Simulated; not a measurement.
# BaMn2P2: parallel and opposed starts

Wanted: the moments of BaMn2P2 and the energy of each order that was tried.

Calculated with an electronic-structure code; PBEsol; plane-wave spin-polarised DFT, collinear, PAW, self-consistent single point; PAW set soft_1.

Experimental background.

“Nature of the Magnetic Order in BaMn2As2” (2009, arxiv:0907.4094) quotes from earlier work for BaMn2P2, tetragonal ThCr2Si2-type (quoted from earlier work): moment (ordered moment per Mn) 4.2 ± 0.1 μB [literature value cited for comparison; measurement temperature and sample form not stated …].

Report form: the programs' logs are mostly left out.

In doubt: couplings from runs with rigid moments are approximate, which bears on exchange couplings and what follows from them.

## 1. Set-up

The structure is tetragonal, space group I4/mmm (No. 139). The conventional cell has a = 4.037 Å, b = 4.037 Å, c = 13.061 Å, α = 90.00°, β = 90.00°, γ = 90.00°. Nearest to Ba lie 8 P at 3.41 Å. Mn has 4 P at 2.46 Å nearest. Nearest to P lie 4 Mn at 2.46 Å and 4 Ba at 3.41 Å. Farther neighbours are not listed.

## 2. Order 1, typed as ferro ++

The first start has every moment pointing the same way.

The input, input.yaml:

```yaml
crystal:
  lattice:
    - [-2.0185, 2.0185, 6.5305]
    - [2.0185, -2.0185, 6.5305]
    - [2.0185, 2.0185, -6.5305]
  atoms:
    - { symbol: Ba, position: [0.0, 0.0, 0.0] }
    - { symbol: Mn, position: [0.75, 0.25, 0.5], spin: 3.5 }
    - { symbol: Mn, position: [0.25, 0.75, 0.5], spin: 3.5 }
    - { symbol: P, position: [0.357, 0.357, 0.0] }
    - { symbol: P, position: [0.643, 0.643, 0.0] }
magnetization:
  spin_polarized: true
kpoints:
  mp_grid: { grid: [14, 14, 14] }
hamiltonian:
  xc: pbesol
  pseudopotentials: { kind: paw, paw: { folder: soft_1 }, xc_functional: pbe }
scf:
  occupations: { method: fermi_dirac, width: 0.1 }
  lower_state_search: "off"
checkpoint:
  write: ground.run
  compress: false
  write_wavefunctions: false
  write_every: 100000
```

On the command line:

```bash
$ dft run input.yaml --threads 4 --pin off --max-ram 8192MiB --backend cpu --events-out ev --progress --plain --runs-dir out
```

It took 25 s on 4 threads of Intel Xeon Platinum 8488C (Sapphire Rapids), shared host; peak memory 1.3 GiB; 93 s of CPU time.

Site moment by atom:

```
atom  site moment (μB)
 Ba1             -0.01
 Mn2              2.28
 Mn3              2.28
  P4             -0.10
  P5             -0.10
```

The run ends ferromagnetic, with moments up to 2.28 μB.

## 3. Run 2 (antiferro +−)

Now an order with opposed moments, at the same cutoff and smearing.

input.yaml, as its differences from that of step 2:

```diff
@@ -8,3 +8,3 @@
     - { symbol: Mn, position: [0.75, 0.25, 0.5], spin: 3.5 }
-    - { symbol: Mn, position: [0.25, 0.75, 0.5], spin: 3.5 }
+    - { symbol: Mn, position: [0.25, 0.75, 0.5], spin: -3.5 }
     - { symbol: P, position: [0.357, 0.357, 0.0] }
```

The job ended after 34 s (4 threads; peak memory 1.5 GiB).

Site moment by atom:

```
atom  site moment (μB)
 Ba1              0.00
 Mn2              3.23
 Mn3             -3.23
  P4              0.00
  P5              0.00
```

The run ends antiferromagnetic, with moments up to 3.23 μB, 123 meV an atom below the first run in free energy.

## 4. Run 3 (antiferro q=(0,1/2,0) +−+−)

Wavevectors q are in fractions of the reciprocal vectors of the first cell as typed.

This order needs a doubled cell of 10 atoms.

input.yaml, the sections that differ from step 3:

```yaml
crystal:
  lattice:
    - [-2.0185, 2.0185, 6.5305]
    - [4.037, -4.037, 13.061]
    - [2.0185, 2.0185, -6.5305]
  atoms:
    - { symbol: Ba, position: [0.0, 0.0, 0.0] }
    - { symbol: Ba, position: [0.0, 0.5, 0.0] }
    - { symbol: Mn, position: [0.75, 0.125, 0.5], spin: 3.5 }
    - { symbol: Mn, position: [0.75, 0.625, 0.5], spin: -3.5 }
    - { symbol: Mn, position: [0.25, 0.375, 0.5], spin: 3.5 }
    - { symbol: Mn, position: [0.25, 0.875, 0.5], spin: -3.5 }
    - { symbol: P, position: [0.357, 0.1785, 0.0] }
    - { symbol: P, position: [0.357, 0.6785, 0.0] }
    - { symbol: P, position: [0.643, 0.3215, 0.0] }
    - { symbol: P, position: [0.643, 0.8215, 0.0] }
kpoints:
  mp_grid: { grid: [14, 7, 14] }
# magnetization, hamiltonian, scf, checkpoint: as in step 3
```

It took 62 s on 4 threads; peak memory 5.1 GiB.

Site moment by atom:

```
atom  site moment (μB)
 Ba1              0.00
 Ba2              0.00
 Mn3              3.02
 Mn4             -3.02
 Mn5              3.02
 Mn6             -3.02
  P7             -0.03
  P8              0.03
  P9             -0.03
 P10              0.03
```

The run ends antiferromagnetic, with moments up to 3.02 μB, 58.8 meV an atom below the first run in free energy.

## 5. Order 4, typed as antiferro q=(0,0,1/2) +−+−

A self-consistent run from these starting moments shows which magnetic state they lead to.

This order needs a doubled cell of 10 atoms.

This run holds the same structure in another cell (b 14.254 → 7.127 Å, c 7.127 → 14.254 Å).

input.yaml, the sections that differ from step 4:

```yaml
crystal:
  lattice:
    - [-2.0185, 2.0185, 6.5305]
    - [2.0185, -2.0185, 6.5305]
    - [4.037, 4.037, -13.061]
  atoms:
    - { symbol: Ba, position: [0.0, 0.0, 0.0] }
    - { symbol: Ba, position: [0.0, 0.0, 0.5] }
    - { symbol: Mn, position: [0.75, 0.25, 0.25], spin: 3.5 }
    - { symbol: Mn, position: [0.75, 0.25, 0.75], spin: -3.5 }
    - { symbol: Mn, position: [0.25, 0.75, 0.25], spin: 3.5 }
    - { symbol: Mn, position: [0.25, 0.75, 0.75], spin: -3.5 }
    - { symbol: P, position: [0.357, 0.357, 0.0] }
    - { symbol: P, position: [0.357, 0.357, 0.5] }
    - { symbol: P, position: [0.643, 0.643, 0.0] }
    - { symbol: P, position: [0.643, 0.643, 0.5] }
kpoints:
  mp_grid: { grid: [14, 14, 7] }
# magnetization, hamiltonian, scf, checkpoint: as in step 4
```

Elapsed: 37 s, on 4 threads; peak memory 3.4 GiB; 2.4 min of CPU time.

The run ends antiferromagnetic, with moments up to 3.20 μB, 63.5 meV an atom below the first run in free energy.

## 6. Ranking

Lowest of the starts tried; no proof of the ground state. Ranking, by row:

```
               typed order        final state  order kept  energy over the lowest (meV an atom)  energy (meV a magnetic atom)  largest moment (μB)  net moment (μB a cell)  atoms
              antiferro +-  antiferromagnetic         yes                                     0                             0                3.228                       0      5
antiferro q=(0,0,1/2) +-+-  antiferromagnetic         yes                                 59.06                         147.7                3.196                       0     10
antiferro q=(0,1/2,0) +-+-  antiferromagnetic         yes                                 63.81                         159.5                3.016                       0     10
                  ferro ++      ferromagnetic         yes                                 122.6                         306.4                2.281                   4.601      5
```

## 7. Against a Heisenberg model

Couplings from a run on the lowest state (rigid moments), the nearest shells, then any above a tenth of the largest J:

```
 pair  distance (Å)  mean J (meV)  range within the shell (meV)
Mn–Mn          2.85         -48.1                             0
Mn–Mn          4.04         -19.4                             0
Mn–Mn          5.71          4.40                             0
Mn–Mn          6.38          1.98                             0
Mn–Mn          6.53         -3.24                             0
Mn–Mn          7.13         0.441                             0
Mn–Mn          7.68       -0.0754                           1.3
Mn–Mn          8.07          1.64                             0
```

With E = −Σ J e·e over ordered pairs, summed pair by pair out to 11.42 Å, the orders cost (meV a magnetic atom):

```
               typed order  self-consistent  from the couplings
              antiferro +-              0.0                 0.0
antiferro q=(0,0,1/2) +-+-            147.7                30.9
antiferro q=(0,1/2,0) +-+-            159.5               144.3
                  ferro ++            306.4               347.2
```

## 8. Summary of results

```json
{"lowest state found": "antiferromagnetic (typed antiferro +−)", "largest site moment in that state": "3.23 μB", "net moment a cell in that state": "0 μB", "next state": "antiferromagnetic, 148 meV a magnetic atom higher"}
```

**Reading.** Of the runs that finished, the antiferromagnetic state from the start «antiferro +−» lies lowest, with moments up to 3.23 μB, 148 meV a magnetic atom below the next, another antiferromagnetic state. The couplings rank the orders as the self-consistent runs do; the largest miss is 117 meV, on an order at 148 meV.

**Limits.** Only free energies at a smearing of 0.1 eV are compared; with states at the Fermi level the differences shift at zero width. Only 4 distinct end states were reached, which is no proof of the ground state: further patterns and wavevectors are not in the ranking. Computed site moments are spin alone, inside a sphere; measured ones hold the orbital part as well. The cell is a database entry; whether it is the phase that this substance takes at low temperature was not checked, so the results belong to this structure alone. The program's own search for lower states was off in the run that this rests on.

Computed beside measured:

```
        quantity  measured          PBEsol
moment (Mn) (μB)       4.2  3.23 (-23.2 %)
```

Measured values from arxiv:0907.4094 (2009).

How well it matches: The moment is off by -23.2 %. No cell relaxation is part of this session.

[Logs and program files are shortened in this print: banners, set-up blocks, solver, clock and traceback lines can be left out without a mark of their own.]

[Logs are printed without paths, hosts, clocks, repeated set-up lines and the standing remarks that a program may print on its own settings, such as how far it seeks lower states.]

[Hosts, paths, dates, database ids (printed as entryN), source tags and the programs' standing remarks are cut or masked in the printed files.]

[Where a cell is said to come from a database of computed structures, the database is the Materials Project.]
